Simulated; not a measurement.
## Charge state +2 of Si_Zn in ZnO (P6_3mc)

Aim: the structure, spin and electronic states of Si_Zn in ZnO (P6_3mc) with charge +2. The model is a cell of 72 host atoms with 1 Zn taken out and 1 Si put in.

Program: an electronic-structure code. Level of theory: plane-wave PAW DFT, PBE; relaxation and single points of a defect supercell at fixed charge in a uniform background. Results are calculated unless marked as measured.

## 1. The starting structure

The cell holds 72 atoms: 35 Zn, 36 O and 1 Si. Cell: a = 9.840 Å, b = 9.840 Å, c = 10.588 Å, α = 90.0°, β = 90.0°, γ = 120.0°. It derives from ZnO (space group P6_3mc). Nearest the centre at fractional (0.444, 0.556, 0.001): Si34 at 0.00 Å, O16 at 2.00 Å, O48 at 2.00 Å, O40 at 2.00 Å, O35 at 2.01 Å, Zn13 at 3.25 Å, Zn45 at 3.25 Å, Zn9 at 3.25 Å. The cell carries charge +2.

Coordinates:

```xyz
72
Lattice="9.8399 0.0000 0.0000 -4.9199 8.5216 0.0000 0.0000 0.0000 10.5879" Properties=species:S:1:pos:R:3 pbc="T T T"
Zn    1.6400    0.9468    2.6547
Zn    0.0000    1.8937    0.0077
O     0.0000    1.8937    2.0146
O     1.6400    0.9468    4.6616
Zn    1.6400    0.9468    7.9487
Zn    0.0000    1.8937    5.3017
O     0.0000    1.8937    7.3085
O     1.6400    0.9468    9.9555
Zn    0.0000    3.7874    2.6547
Zn   -1.6400    4.7342    0.0077
O    -1.6400    4.7342    2.0146
O     0.0000    3.7874    4.6616
Zn    0.0000    3.7874    7.9487
Zn   -1.6400    4.7342    5.3017
O    -1.6400    4.7342    7.3085
O     0.0000    3.7874    9.9555
Zn   -1.6400    6.6279    2.6547
Zn   -3.2800    7.5747    0.0077
O    -3.2800    7.5747    2.0146
O    -1.6400    6.6279    4.6616
Zn   -1.6400    6.6279    7.9487
Zn   -3.2800    7.5747    5.3017
O    -3.2800    7.5747    7.3085
O    -1.6400    6.6279    9.9555
Zn    4.9199    0.9468    2.6547
Zn    3.2800    1.8937    0.0077
O     3.2800    1.8937    2.0146
O     4.9199    0.9468    4.6616
Zn    4.9199    0.9468    7.9487
Zn    3.2800    1.8937    5.3017
O     3.2800    1.8937    7.3085
O     4.9199    0.9468    9.9555
Zn    3.2800    3.7874    2.6547
Si    1.6400    4.7342    0.0077
O     1.6400    4.7342    2.0146
O     3.2800    3.7874    4.6616
Zn    3.2800    3.7874    7.9487
Zn    1.6400    4.7342    5.3017
O     1.6400    4.7342    7.3085
O     3.2800    3.7874    9.9555
Zn    1.6400    6.6279    2.6547
Zn    0.0000    7.5747    0.0077
O     0.0000    7.5747    2.0146
O     1.6400    6.6279    4.6616
Zn    1.6400    6.6279    7.9487
Zn    0.0000    7.5747    5.3017
O     0.0000    7.5747    7.3085
O     1.6400    6.6279    9.9555
Zn    8.1999    0.9468    2.6547
Zn    6.5599    1.8937    0.0077
O     6.5599    1.8937    2.0146
O     8.1999    0.9468    4.6616
Zn    8.1999    0.9468    7.9487
Zn    6.5599    1.8937    5.3017
O     6.5599    1.8937    7.3085
O     8.1999    0.9468    9.9555
Zn    6.5599    3.7874    2.6547
Zn    4.9199    4.7342    0.0077
O     4.9199    4.7342    2.0146
O     6.5599    3.7874    4.6616
Zn    6.5599    3.7874    7.9487
Zn    4.9199    4.7342    5.3017
O     4.9199    4.7342    7.3085
O     6.5599    3.7874    9.9555
Zn    4.9199    6.6279    2.6547
Zn    3.2800    7.5747    0.0077
O     3.2800    7.5747    2.0146
O     4.9199    6.6279    4.6616
Zn    4.9199    6.6279    7.9487
Zn    3.2800    7.5747    5.3017
O     3.2800    7.5747    7.3085
O     4.9199    6.6279    9.9555
```

The host's dielectric constants go in as inputs: (5.21, 5.21, 5.27) for the electrons alone, (10.46, 10.46, 11.47) with the ions, from a response run on this crystal (DFPT, PBE) at that run's own cell.

The cell's shortest repeat is 9.8 Å.

Spin is on, and the cell's moment is fixed at 2 μB.

## 2. Relaxation, PBE

Each atom starts 0.03 Å or so off its site in a random direction: a symmetric start keeps its symmetry, and would miss off-centre moves and Jahn–Teller distortions. Forces are taken at the zone centre alone. The cell holds 2 electrons fewer than the neutral one, with a uniform background that keeps it neutral on the whole. The moment is locked at 2 μB to get this spin state; other moments, where tried, are runs of their own.

Contents of qp2_M2.relax_smeared/input.yaml:

```yaml
crystal:
  lattice:
    - [3.27996292, 0.0, 0.0]
    - [-1.63998146, 2.84053121, 0.0]
    - [0.0, 0.0, 5.29396839]
  atoms:
    - { symbol: Zn, position: [0.66666667, 0.33333333, 0.50145862] }
    - { symbol: Zn, position: [0.33333333, 0.66666667, 0.00145862] }
    - { symbol: O, position: [0.33333333, 0.66666667, 0.38054138] }
    - { symbol: O, position: [0.66666667, 0.33333333, 0.88054138] }
  supercell: [3, 3, 2]
  defects: [{ substitution: { at: 33, symbol: Si } }]
total_charge: 2
basis:
  ecutwfc: 420
  xc_grid: 2
hamiltonian:
  xc: pbe
  pseudopotentials: { kind: paw, paw: { folder: soft_1 } }
kpoints:
  mp_grid: { grid: [1, 1, 1] }
magnetization:
  spin_polarized: true
  initial_magnetization: 2
  spin_locking: { lock_magnetization: hard }
scf:
  occupations: { method: fermi_dirac, width: 0.01 }
  max_iter: 60
output:
  forces: true
  charged_corrections:
    epsilon: [5.21, 5.21, 5.27]
    static_epsilon: [10.46, 10.46, 11.47]
relax:
  f_tol: 0.008
  max_steps: 80
  random_displacement: { amplitude: 0.03, seed: 6 }
checkpoint:
  write: "../qp2_M2.relax_smeared.run"
  compress: false
  write_wavefunctions: true
  write_every: 100000
```

Command:

```sh
$ dft run input.yaml --threads 4 --pin off --max-ram 7536MiB --backend cpu --events-out ev --progress --plain --runs-dir out
```

Numbers of over 12 decimals in the logs are rounded to 6 here.

Output:

```text
[... repeated set-up lines and file paths are left out, and long positions are rounded to six places ...]
Engine: dft, aarch64-unknown-linux-gnu
Pseudopotentials: kind: paw
Pseudopotential: Zn, paw, valence charge 12, recommended cutoff 420 eV (normal), soft_1/Zn.paw
Pseudopotential: O, paw, valence charge 6, recommended cutoff 420 eV (normal), soft_1/O.paw
Pseudopotential: Si, paw, valence charge 4, recommended cutoff 420 eV (normal), soft_1/Si.paw
Functional definition: PBE
  parameter kappa = 0.804
  parameter beta = 0.066725
  exchange = pbe_x(kappa = kappa, mu = beta*pi^2/3)
  correlation = pbe_c(beta = beta)
Crystal: 72 atoms, lattice volume = 887.815 Å³
Basis set: ecut = 420 eV, 17399 PW (Γ), exchange–correlation on 144×144×144 points (8 copies of the dense FFT grid, shifted against one another)
Bands: 392, of which v1, the nominal top of the filled ones, is band 319 counted from 1 (318 counted from 0)
Symmetry: 1 space group operations
k-points: 1
Non-local potential: Zn, projectors of the file, l = 0: 2, l = 1: 2, l = 2: 3, l = 3: 1
Non-local potential: O, projectors of the file, l = 0: 2, l = 1: 2, l = 2: 1
Non-local potential: Si, projectors of the file, l = 0: 2, l = 1: 2, l = 2: 1
PAW form: soft (Blöchl's): semilocal exchange-correlation on the pseudo side does not see the compensation charge
PAW one-centre angular grid: Zn, 590 points (default); XC on 64 Gauss nodes
PAW one-centre angular grid: O, 110 points (default); XC on 64 Gauss nodes
PAW one-centre angular grid: Si, 110 points (default); XC on 64 Gauss nodes
Initial density: superposition of atomic densities (chi_scale 0.1, normalization cell, long waves kept (reshape's long-wave potential 0.24 eV rms))
Starting moments: Σ|m| = 2 μB on 72 of 72 sites
Initial wavefunctions: pseudopotential atomic-orbital guess
Functional: x = pbe(κ = 0.804, μ = 0.219515), c = pbe(β = 0.066725)
SCF iter   1: F=—  HF=-137282.035534 eV  |F-HF|=—  |Δ(HF+E_count)|=         —  Δρ=6.33e-2 (↑5.92e-2 ↓6.33e-2)  dr2=8.46e1  dr2_m=4.52e-2  M=2.000 μB ∫|m|=2.000 μB  β_m=0.30  ethr=3.10e-3  ⟨swp⟩=6.0  Hψ=3126  notcnv=0  defer=102
preconditioner: auto → Resta (q_TF=auto, 2.582 Å⁻¹)  ε∞=6.2  [insulator: Δε(μ)=1.197 eV  Ē_g=13.762 eV  σ=0.010 eV  W_gap=0.52  n_scr=242 (ndim 8)  ℏωp=31.5 eV  f_vac=0.001  D(μ)=57.71/eV (n_scr^D=598)  ε∞_Penn≈6.2]
spin=Collinear: Resta preconditioning applied to the charge; magnetization (m = ρ↑ − ρ↓) channel mixes plain (no charge-response kernel on spin).
SCF iter   2: F=—  HF=-137262.473478 eV  |F-HF|=—  |Δ(HF+E_count)|=    1.96e1  Δρ=3.13e-2 (↑2.90e-2 ↓3.13e-2)  dr2=2.61e1  dr2_m=2.04e-2  M=2.000 μB ∫|m|=2.000 μB  β_m=0.42  ethr=3.10e-3  ⟨swp⟩=2.0  Hψ=1486  notcnv=0  defer=128
SCF iter   3: F=—  HF=-137255.940121 eV  |F-HF|=—  |Δ(HF+E_count)|=    6.53e0  Δρ=1.02e-2 (↑9.53e-3 ↓1.02e-2)  dr2=5.16e0  dr2_m=4.93e-3  M=2.000 μB ∫|m|=2.003 μB  β_m=0.54  ethr=3.10e-3  ⟨swp⟩=3.0  Hψ=1482  notcnv=0  defer=128
SCF iter   4: F=—  HF=-137255.220124 eV  |F-HF|=—  |Δ(HF+E_count)|=   7.20e-1  Δρ=4.33e-3 (↑4.17e-3 ↓4.33e-3)  dr2=9.38e-1  dr2_m=3.19e-3  M=2.000 μB ∫|m|=2.009 μB  β_m=0.77  ethr=8.09e-4  ⟨swp⟩=3.0  Hψ=1414  notcnv=0  defer=134
SCF iter   5: F=—  HF=-137255.499261 eV  |F-HF|=—  |Δ(HF+E_count)|=   2.79e-1  Δρ=4.04e-3 (↑3.28e-3 ↓4.04e-3)  dr2=5.88e-1  dr2_m=3.05e-3  M=2.000 μB ∫|m|=2.015 μB  β_m=0.67  ethr=1.47e-4  ⟨swp⟩=3.0  Hψ=1560  notcnv=0  defer=134
SCF iter   6: F=—  HF=-137255.424011 eV  |F-HF|=—  |Δ(HF+E_count)|=   7.53e-2  Δρ=8.60e-4 (↑8.16e-4 ↓8.60e-4)  dr2=1.09e-1  dr2_m=1.12e-4  M=2.000 μB ∫|m|=2.019 μB  β_m=0.83  ethr=9.22e-5  ⟨swp⟩=3.0  Hψ=1302  notcnv=0  defer=134
SCF iter   7: F=—  HF=-137255.439278 eV  |F-HF|=—  |Δ(HF+E_count)|=   1.53e-2  Δρ=1.17e-3 (↑9.41e-4 ↓1.17e-3)  dr2=4.84e-2  dr2_m=4.23e-4  M=2.000 μB ∫|m|=2.020 μB  β_m=0.72  ethr=1.70e-5  ⟨swp⟩=3.5  Hψ=1241  notcnv=0  defer=134
SCF iter   8: F=—  HF=-137255.431549 eV  |F-HF|=—  |Δ(HF+E_count)|=   7.73e-3  Δρ=4.49e-4 (↑3.77e-4 ↓4.49e-4)  dr2=1.19e-2  dr2_m=6.82e-5  M=2.000 μB ∫|m|=2.022 μB  β_m=0.69  ethr=7.59e-6  ⟨swp⟩=3.0  Hψ=1270  notcnv=0  defer=134
SCF iter   9: F=—  HF=-137255.429077 eV  |F-HF|=—  |Δ(HF+E_count)|=   2.47e-3  Δρ=1.96e-4 (↑1.88e-4 ↓1.96e-4)  dr2=3.78e-3  dr2_m=3.94e-6  M=2.000 μB ∫|m|=2.023 μB  β_m=0.85  ethr=1.87e-6  ⟨swp⟩=2.0  Hψ=1354  notcnv=0  defer=134
SCF iter  10: F=—  HF=-137255.429390 eV  |F-HF|=—  |Δ(HF+E_count)|=   3.13e-4  Δρ=1.94e-4 (↑1.79e-4 ↓1.94e-4)  dr2=1.52e-3  dr2_m=3.12e-6  M=2.000 μB ∫|m|=2.023 μB  β_m=0.73  ethr=5.92e-7  ⟨swp⟩=2.0  Hψ=1389  notcnv=0  defer=134
SCF iter  11: F=—  HF=-137255.429479 eV  |F-HF|=—  |Δ(HF+E_count)|=   8.90e-5  Δρ=8.81e-5 (↑8.81e-5 ↓8.07e-5)  dr2=4.53e-4  dr2_m=2.86e-6  M=2.000 μB ∫|m|=2.023 μB  β_m=0.73  ethr=2.38e-7  ⟨swp⟩=2.0  Hψ=1292  notcnv=0  defer=134
SCF iter  12: F=—  HF=-137255.429509 eV  |F-HF|=—  |Δ(HF+E_count)|=   3.00e-5  Δρ=5.15e-5 (↑5.15e-5 ↓4.89e-5)  dr2=1.58e-4  dr2_m=4.27e-7  M=2.000 μB ∫|m|=2.023 μB  β_m=0.74  ethr=7.10e-8  ⟨swp⟩=2.0  Hψ=1214  notcnv=0  defer=134
SCF iter  13: F=—  HF=-137255.429534 eV  |F-HF|=—  |Δ(HF+E_count)|=   2.57e-5  Δρ=4.02e-5 (↑3.82e-5 ↓4.02e-5)  dr2=5.86e-5  dr2_m=7.17e-8  M=2.000 μB ∫|m|=2.023 μB  β_m=0.69  ethr=2.47e-8  ⟨swp⟩=2.0  Hψ=1217  notcnv=0  defer=134
SCF iter  14: F=—  HF=-137255.429538 eV  |F-HF|=—  |Δ(HF+E_count)|=   3.85e-6  Δρ=1.28e-5 (↑1.13e-5 ↓1.28e-5)  dr2=1.13e-5  dr2_m=6.83e-8  M=2.000 μB ∫|m|=2.023 μB  β_m=0.69  ethr=9.19e-9  ⟨swp⟩=2.0  Hψ=1216  notcnv=0  defer=134
SCF iter  15: F=—  HF=-137255.429538 eV  |F-HF|=—  |Δ(HF+E_count)|=   1.19e-7  Δρ=7.97e-6 (↑7.97e-6 ↓7.51e-6)  dr2=4.52e-6  dr2_m=5.06e-8  M=2.000 μB ∫|m|=2.023 μB  β_m=0.78  ethr=1.78e-9  ⟨swp⟩=2.0  Hψ=1281  notcnv=0  defer=134
SCF iter  16: F=—  HF=-137255.429538 eV  |F-HF|=—  |Δ(HF+E_count)|=   1.40e-7  Δρ=5.37e-6 (↑4.54e-6 ↓5.37e-6)  dr2=1.62e-6  dr2_m=4.91e-9  M=2.000 μB ∫|m|=2.023 μB  β_m=0.76  ethr=7.08e-10  ⟨swp⟩=2.0  Hψ=1248  notcnv=0  defer=134
SCF iter  17: F=-137255.429538 eV  HF=-137255.429538 eV  |F-HF|=2.97e-7  |Δ(HF+E_count)|=   9.40e-8  Δρ=3.28e-6 (↑3.09e-6 ↓3.28e-6)  dr2=5.63e-7  dr2_m=3.57e-9  M=2.000 μB ∫|m|=2.023 μB  ethr=2.51e-10  ⟨swp⟩=3.0  Hψ=1995  notcnv=0
SCF 1 converged in 17 iterations: F = -137255.429538 eV  dr2 = 5.63e-7
  greatest PAW one-centre occupation: 0.988 electrons in one spin orbital (limit 2), on the Zn atom at site 1 (counted from 0), in its partial waves of l = 2
relax step   1: F+E_penalty+E_count = -137255.42953804 eV  Δ(F+E_penalty+E_count) = +0.000e0 eV  max|allowed force component| = 3.605e0 eV/Å  Δτ_max = 0.0000 Å  (17 SCF iters, dr2 threshold 1.60e-6 eV, accepted)
[... the SCF cycles and remarks between the steps are left out from here to the last step ...]
relax step   2: F+E_penalty+E_count = -137257.26589870 eV  Δ(F+E_penalty+E_count) = -1.836e0 eV  max|allowed force component| = 3.498e0 eV/Å  Δτ_max = 0.1169 Å  (8 SCF iters, dr2 threshold 1.00e-4 eV, accepted)
relax step   3: F+E_penalty+E_count = -137259.28348660 eV  Δ(F+E_penalty+E_count) = -2.018e0 eV  max|allowed force component| = 5.717e-1 eV/Å  Δτ_max = 0.1950 Å  (9 SCF iters, dr2 threshold 1.00e-4 eV, accepted)
relax step   4: F+E_penalty+E_count = -137259.33584915 eV  Δ(F+E_penalty+E_count) = -5.236e-2 eV  max|allowed force component| = 2.722e-1 eV/Å  Δτ_max = 0.0703 Å  (10 SCF iters, dr2 threshold 2.04e-5 eV, accepted)
relax step   5: F+E_penalty+E_count = -137259.37670362 eV  Δ(F+E_penalty+E_count) = -4.085e-2 eV  max|allowed force component| = 3.720e-2 eV/Å  Δτ_max = 0.0379 Å  (10 SCF iters, dr2 threshold 4.63e-6 eV, accepted)
relax step   6: F+E_penalty+E_count = -137259.37758506 eV  Δ(F+E_penalty+E_count) = -8.814e-4 eV  max|allowed force component| = 4.901e-2 eV/Å  Δτ_max = 0.0059 Å  (10 SCF iters, accepted)
relax step   7: F+E_penalty+E_count = -137259.37763772 eV  Δ(F+E_penalty+E_count) = -5.266e-5 eV  max|allowed force component| = 2.480e-2 eV/Å  Δτ_max = 0.0042 Å  (8 SCF iters, dr2 threshold 1.50e-7 eV, accepted)
relax step   8: F+E_penalty+E_count = -137259.37766336 eV  Δ(F+E_penalty+E_count) = -2.564e-5 eV  max|allowed force component| = 6.177e-4 eV/Å  Δτ_max = 0.0016 Å  (6 SCF iters, dr2 threshold 1.58e-7 eV, accepted)
iter 1 solved again at ethr=1.79e-11 eV; its pass at ethr=3.10e-3 eV (dr2=1.14e-7 eV) is discarded
SCF iter   1: F=—  HF=-137259.377663 eV  |F-HF|=—  |Δ(HF+E_count)|=         —  Δρ=9.16e-7 (↑9.16e-7 ↓8.74e-7)  dr2=1.14e-7  dr2_m=3.22e-10  M=2.000 μB ∫|m|=2.006 μB  β_m=0.30  ethr=1.79e-11  ⟨swp⟩=1.0  Hψ=2176  notcnv=0  defer=128
SCF iter   2: F=—  HF=-137259.377663 eV  |F-HF|=—  |Δ(HF+E_count)|=   2.44e-9  Δρ=6.21e-7 (↑6.21e-7 ↓5.92e-7)  dr2=8.94e-8  dr2_m=2.55e-10  M=2.000 μB ∫|m|=2.006 μB  β_m=0.59  ethr=1.79e-11  ⟨swp⟩=1.0  Hψ=656  notcnv=0  defer=128
SCF iter   3: F=-137259.377663 eV  HF=-137259.377663 eV  |F-HF|=4.20e-8  |Δ(HF+E_count)|=   3.11e-9  Δρ=4.49e-7 (↑3.88e-7 ↓4.49e-7)  dr2=4.88e-8  dr2_m=1.51e-10  M=2.000 μB ∫|m|=2.006 μB  ethr=1.00e-11  ⟨swp⟩=2.0  Hψ=1838  notcnv=0
SCF 9 converged in 3 iterations: F = -137259.377663 eV  dr2 = 4.88e-8
relax step   9: F+E_penalty+E_count = -137259.37766340 eV  Δ(F+E_penalty+E_count) = -4.467e-8 eV  max|allowed force component| = 6.070e-4 eV/Å  Δτ_max = 0.0000 Å  (3 SCF iters, accepted)
NSCF: frozen V_eff on 1 k-points
the band table was solved once a step of the walk had ended and its energy, with any forces and stress, was formed, with the checks that follow a solve (2657 applications of the Hamiltonian). They found nothing against the state; [...]
SCF converged after 3 iterations
Magnetization: 2.0000 μB (320.0000 up, 318.0000 down)
Absolute magnetization: 2.0087 μB (∫|ρ↑−ρ↓|, with the PAW one-centre terms)
Spin contamination: 0.0003 ħ² per cell (⟨S²⟩ above its minimum at these occupations)
Per-site moments (μB) at R_I (Å): [(0.00994416, 0.824167), (0.00522035, 0.813592), (0.017613, 0.814041), [... 69 left out ...]
Free energy (F): -137259.377663 eV
Harris-Foulkes:  -137259.377663 eV  (|F-HF|=4.20e-8)
Internal energy: -137259.363800 eV  (E = F + TS)
E sigma→0 (E₀):  -137259.370732 eV
Entropy (-TS):   -0.013864 eV (-0.193 meV/atom)
Fermi energy:    6.989202 (↑ 8.594570, ↓ 6.651227) eV
--- Per-component energies (eV) ---
  E_band       = 820.598027
  E_kinetic    = 11179.213309
  E_local      = -79457.146649  (includes V_loc(G=0)·N_el)
  E_nonlocal   = 30774.829459
  E_hartree    = 29876.956857
  E_xc         = -5322.068069
  E_vxc        = -5048.405561  (∫ρ·V_xc dr)
  E_paw        = -72866.692018  (= ΣΔE_a)
  E_vpaw       = -16381.825790  (= ΣTr[D̂ρ^β])
  E_aug_tail   = 0.018061  (compensation charges beyond the density's cutoff)
  E_ewald      = -51444.474750
  E_smearing   = -0.013864  (= −TS)
  E_closure    = 0.000000  (closes the sum)
  E_deformation_potential = 27.098925  (in the stress; not in F)
  Σ components = -137259.377663   (vs F -137259.377663, Δ=0.00e0)
--- Forces (eV/Å), atoms counted from 1 ---
  atom   1  Zn     0.00000438     0.00011982    -0.00016279
  atom   2  Zn     0.00005521    -0.00013265     0.00023102
  [... 6 atoms left out ...]
  atom   9  Zn    -0.00003670    -0.00003946     0.00009443
  [... 3 atoms left out ...]
  atom  13  Zn    -0.00019617    -0.00013456     0.00019376
  [... 2 atoms left out ...]
  atom  16  O      0.00052499     0.00032364    -0.00044400
  [... 17 atoms left out ...]
  atom  34  Si     0.00001388     0.00002214    -0.00017972
  atom  35  O     -0.00005243     0.00004570     0.00008068
  [... 1 atom left out ...]
  atom  37  Zn     0.00020148    -0.00010201     0.00013561
  [... 2 atoms left out ...]
  atom  40  O     -0.00055358     0.00021344    -0.00037510
  atom  41  Zn    -0.00000754     0.00003440     0.00008810
  [... 3 atoms left out ...]
  atom  45  Zn    -0.00000824     0.00024123     0.00020657
  [... 2 atoms left out ...]
  atom  48  O      0.00006756    -0.00060699    -0.00042693
  [... 24 atoms left out ...]
  max |Σ_I F_I| component: 1.57e-4 eV/Å
--- Charged-cell corrections in eV (Makov–Payne, q = +2.000 e, ε = [10.460, 10.460, 11.470]) ---
  F (periodic)     = -137259.377663  (uncorrected; the corrections below are reported, never added to it)
  E_corr1          = +0.791978  (monopole, q²α_M/2ε̄L, of the cell on which ε is isotropic)
  F Makov-Payne    = -137258.585685  (F + E_corr1; no measured alignment; for a localised charge, not one spread in a band: unchecked)
  no potential alignment in this run, which stands beside a crystal: run the host's input off dft write-host-input, and read the two finished runs by dft place-levels (neither reads a slab, a wire or a sheet, whose cell leaves a vacuum)
--- Band table (eV) ---
  k-point 0 ↑: bands = ["-12.6466", "-11.5011", "-11.5011", "-11.4919", [... 384 left out ...] "15.4498", "15.5183", "15.5183", "15.7483"]
  k-point 0 ↓: bands = ["-12.6339", "-11.4895", "-11.4895", "-11.4786", [... 384 left out ...] "15.5003", "15.5671", "15.5672", "15.7886"]
--- Relaxed structure (9 steps of the walk, 9 accepted, 0 SCFs on fresh bases) ---
  F+E_penalty+E_count = -137259.37766340 eV   max|allowed force component| = 6.070e-4 eV/Å
  atoms:
    - { symbol: Zn, position: [0.222079, 0.109925, 0.252419] }
    - { symbol: Zn, position: [0.110201, 0.216103, 0.002347] }
    [... 6 atoms left out ...]
    - { symbol: Zn, position: [0.216677, 0.441436, 0.249365] }
    [... 3 atoms left out ...]
    - { symbol: Zn, position: [0.224974, 0.445584, 0.746736] }
    [... 2 atoms left out ...]
    - { symbol: O, position: [0.258213, 0.462203, 0.949250] }
    [... 17 atoms left out ...]
    - { symbol: Si, position: [0.444887, 0.555540, 0.000805] }
    - { symbol: O, position: [0.444887, 0.555539, 0.159569] }
    [... 1 atom left out ...]
    - { symbol: Zn, position: [0.554843, 0.445583, 0.746738] }
    [... 2 atoms left out ...]
    - { symbol: O, position: [0.538225, 0.462205, 0.949248] }
    - { symbol: Zn, position: [0.558992, 0.783750, 0.249365] }
    [... 3 atoms left out ...]
    - { symbol: Zn, position: [0.554844, 0.775453, 0.746735] }
    [... 2 atoms left out ...]
    - { symbol: O, position: [0.538222, 0.742213, 0.949249] }
    [... 24 atoms left out ...]
```

It took 5.3 min on 4 threads of Arm Neoverse N1, shared host; peak memory 2.3 GiB; 21 min of CPU time.

The steps of the relaxation:

| step | energy less that of the first step (eV) | largest force component (eV/Å) |
| --- | --- | --- |
| 1 | 0.0000 | 3.6046 |
| 2 | -1.8364 | 3.4976 |
| 3 | -3.8539 | 0.5717 |
| 4 | -3.9063 | 0.2722 |
| 5 | -3.9472 | 0.0372 |
| 6 | -3.9480 | 0.0490 |
| 7 | -3.9481 | 0.0248 |
| 8 | -3.9481 | 0.0006 |
| 9 | -3.9481 | 0.0006 |

The atoms that moved most (Å, from the sites as typed, ahead of the random displacement, the mean shift of all atoms taken out):

| atom | dx | dy | dz | length |
| --- | --- | --- | --- | --- |
| O35 | 0.000 | 0.000 | -0.321 | 0.321 |
| O48 | 0.000 | -0.303 | 0.099 | 0.319 |
| O40 | -0.262 | 0.151 | 0.099 | 0.319 |
| O16 | 0.262 | 0.151 | 0.099 | 0.319 |
| Zn26 | -0.017 | -0.052 | 0.021 | 0.059 |
| Zn66 | 0.053 | 0.012 | 0.021 | 0.058 |
| Zn10 | -0.037 | 0.041 | 0.021 | 0.058 |
| Zn58 | 0.037 | 0.040 | 0.021 | 0.058 |

The largest force component ends at 0.0006 eV/Å, within the tolerance of 0.008 eV/Å. The energy fell by 3.95 eV, counted from the randomly displaced start.

Neighbours of Si34 at the end:

| atom | distance (Å) |
| --- | --- |
| O35 | 1.681 |
| O40 | 1.682 |
| O16 | 1.682 |
| O48 | 1.682 |
| Zn33 | 3.272 |
| Zn9 | 3.272 |
| Zn41 | 3.272 |
| Zn37 | 3.278 |
| Zn13 | 3.278 |
| Zn45 | 3.278 |
| O39 | 3.316 |
| Zn42 | 3.317 |
| Zn2 | 3.317 |
| Zn58 | 3.317 |
| Zn10 | 3.317 |
| Zn66 | 3.317 |

(Continued in part 2 of 2.)

[Logs are printed without paths, hosts, clocks, repeated set-up lines and the standing remarks that a program may print on its own settings, such as how far it seeks lower states.]

[Hosts, paths, dates, database ids (printed as entryN), source tags and the programs' standing remarks are cut or masked in the printed files.]

[A defect's name tells the site on which it was built; relaxed atoms can leave that site.]

[For some hosts the program warned that the k-mesh of the response run may be too coarse for force constants and the static dielectric constant; such warnings are not shown here.]
